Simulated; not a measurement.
## hypothetical MgCr2Si2: which magnetic order is lowest: cost of one run

PBE; plane-wave spin-polarised DFT, collinear, default PAW files, self-consistent single point. The cell holds 10 atoms.

This order needs a doubled cell of 10 atoms.

File input.yaml:

```yaml
crystal:
  lattice:
    - [-1.87157099, 1.87157099, 5.29613213]
    - [1.87157099, -1.87157099, 5.29613213]
    - [3.74314198, 3.74314198, -10.59226426]
  atoms:
    - { symbol: Mg, position: [0.0, 0.0, 0.0] }
    - { symbol: Mg, position: [0.0, 0.0, 0.5] }
    - { symbol: Cr, position: [0.75, 0.25, 0.25], spin: 2.5 }
    - { symbol: Cr, position: [0.75, 0.25, 0.75], spin: -2.5 }
    - { symbol: Cr, position: [0.25, 0.75, 0.25], spin: 2.5 }
    - { symbol: Cr, position: [0.25, 0.75, 0.75], spin: -2.5 }
    - { symbol: Si, position: [0.61018324, 0.61018324, 0.0] }
    - { symbol: Si, position: [0.61018324, 0.61018324, 0.5] }
    - { symbol: Si, position: [0.38981676, 0.38981676, 0.0] }
    - { symbol: Si, position: [0.38981676, 0.38981676, 0.5] }
magnetization:
  spin_polarized: true
kpoints:
  mp_grid: { grid: [16, 16, 8] }
hamiltonian:
  xc: pbe
scf:
  occupations: { method: fermi_dirac, width: 0.05 }
  lower_state_search: "off"
checkpoint:
  write: ground.run
  compress: false
  write_wavefunctions: false
  write_every: 100000
```

The run is started by

```
$ dft run input.yaml --threads 2 --pin off --max-ram 5120MiB --backend cpu --events-out ev --progress --plain --runs-dir out
```

The cutoff in use is 420 eV. For reference, a run of the same kind (5 atoms, 349 k-points, 31 bands, 1,453 plane waves and two spins; 19 SCF cycles) took 99 s and 1.2 GiB on the same hardware.

What time and memory should one allow on 2 threads of Arm Neoverse V2, shared host?

A cutoff of 420 eV is a sphere of radius 10.5 Å⁻¹, so a cell of 148 Å³ holds about V·G³/6π² = 2,900 plane waves. Symmetry cuts the 16×16×8 mesh from 2048 to 333 points. The run has 333 k-points, 62 bands, 2,917 plane waves and two spins. Taking the work of a cycle as k-points × spins × bands × plane waves, that is 3.8 times the reference, or 6.3 min at the reference's 19 cycles. The run needed 23 SCF cycles, which makes it about 7.6 min. One copy of the wavefunctions takes 1.8 GiB at 16 bytes a coefficient, against 0.47 GiB in the reference; grids, projectors and work arrays come on top. Measured: about 3.8 min, with a peak of 2.9 GiB. The run was quicker than this simple count says.

[Logs and program files are shortened in this print: banners, set-up blocks, solver, clock and traceback lines can be left out without a mark of their own.]

[Logs are printed without paths, hosts, clocks, repeated set-up lines and the standing remarks that a program may print on its own settings, such as how far it seeks lower states.]

[Hosts, paths, dates, database ids (printed as entryN), source tags and the programs' standing remarks are cut or masked in the printed files.]

[Where a cell is said to come from a database of computed structures, the database is the Materials Project.]
